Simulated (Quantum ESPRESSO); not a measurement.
# TiC: mode 6 against V/V0, fitted and tested on a withheld row

The database entry behind the starting cell differs from later determinations by our own check (0.1 to 0.3 % short, probably kX units), so it need not match the best structure at ambient conditions.

System: TiC, 1 Ti and 1 C in the cell, space group Fm-3m. Cell as run: a = 3.014, b = 3.014, c = 3.014 Å, angles 60.0, 60.0, 60.0°, 2 atoms. From the study “TiC (Fm-3m): zone-centre phonons”.

Method: DFT LDA, scalar-relativistic, plane waves, PseudoDojo norm-conserving pseudopotentials (Quantum ESPRESSO 7.5). These are harmonic frequencies at zero temperature: anharmonic shifts and linewidths and thermal expansion are left out.

No sum rule.

Computed values, one withheld:

| V/V0 (atoms not relaxed) | mode 6 (cm⁻¹) |
| --- | --- |
| 0.94 | 614.8 |
| 0.96 | 593.5 |
| 0.98 | 572.6 |
| 1.02 | 532.2 |
| 1.04 | ? |
| 1.06 | 493.4 |

Q: Choose a law, fit it, and give the withheld mode 6 (V/V0 = 1.04 atoms not relaxed).

**Law.** A mode with a constant Grüneisen parameter γ obeys ln ω = const − γ ln V, a straight line in u = ln(V/1.02). In symbols, ln ω = c0 + c1 u, with mode 6 in cm⁻¹.

**Fit.** Least squares on 5 rows: the means are -0.0287684 for u and 6.32716 for ln ω; the sums about the means are Sxx = 0.00928862 and Sxy = -0.0170194. So c1 = Sxy/Sxx = -1.8323 and c0 = 6.32716 − c1 × (-0.0287684) = 6.2744.

| V/V0 (atoms not relaxed) | u | ln ω | computed | fit | computed − fit |
| --- | --- | --- | --- | --- | --- |
| 0.94 | -0.081678 | 6.4213 | 614.8 | 616.50 | -1.70 |
| 0.96 | -0.060625 | 6.3860 | 593.5 | 593.17 | 0.33 |
| 0.98 | -0.040005 | 6.3502 | 572.6 | 571.18 | 1.42 |
| 1.02 | 0 | 6.2770 | 532.2 | 530.81 | 1.39 |
| 1.06 | 0.038466 | 6.2013 | 493.4 | 494.68 | -1.28 |

The slope gives γ = −c1 = 1.83: the frequency falls as the cell expands.

**Prediction.** At V/V0 = 1.04 atoms not relaxed, u = 0.019418, the fit gives ln ω = 6.2388, so the law predicts 512.25 cm⁻¹. The computed value is 512.6 cm⁻¹, 0.35 above the prediction (0.1 % of it). The row lies between fitted rows, so this is an interpolation.

Wall times in the study that this comes from, which may hold more runs than are used here (LDA, TiC, 2 atoms), on shared hosts:

| program | run | k-mesh | cutoff | hardware | runs | wall time |
| --- | --- | --- | --- | --- | --- | --- |
| Quantum ESPRESSO's pw.x | SCF | 8×8×8 | 92 Ry | 4 MPI ranks of Arm Neoverse V2 | 1 | 3.9 s |
| Quantum ESPRESSO's pw.x | cell relaxation | 14×14×14 | 110 Ry | 4 MPI ranks of Arm Neoverse V2 | 1 | 92 s |
| Quantum ESPRESSO's pw.x | SCF | 16×16×16 | 92 Ry | 4 MPI ranks of Arm Neoverse V2 | 7 | 22 to 26 s each |
| Quantum ESPRESSO's ph.x | phonons by linear response | 16×16×16 | 92 Ry | 4 MPI ranks of Arm Neoverse V2 | 7 | 3.3 to 3.5 min each |
| Quantum ESPRESSO's dynmat.x | zone-centre modes, IR and Raman | 16×16×16 | 92 Ry | 1 thread of Arm Neoverse V2 | 2 | 0.46 s each |

Each time is that of one step. Some steps read the files of earlier runs, which need not all be listed here.

[Hosts, paths, dates, database ids (printed as entryN), source tags and the programs' standing remarks are cut or masked in the printed files.]
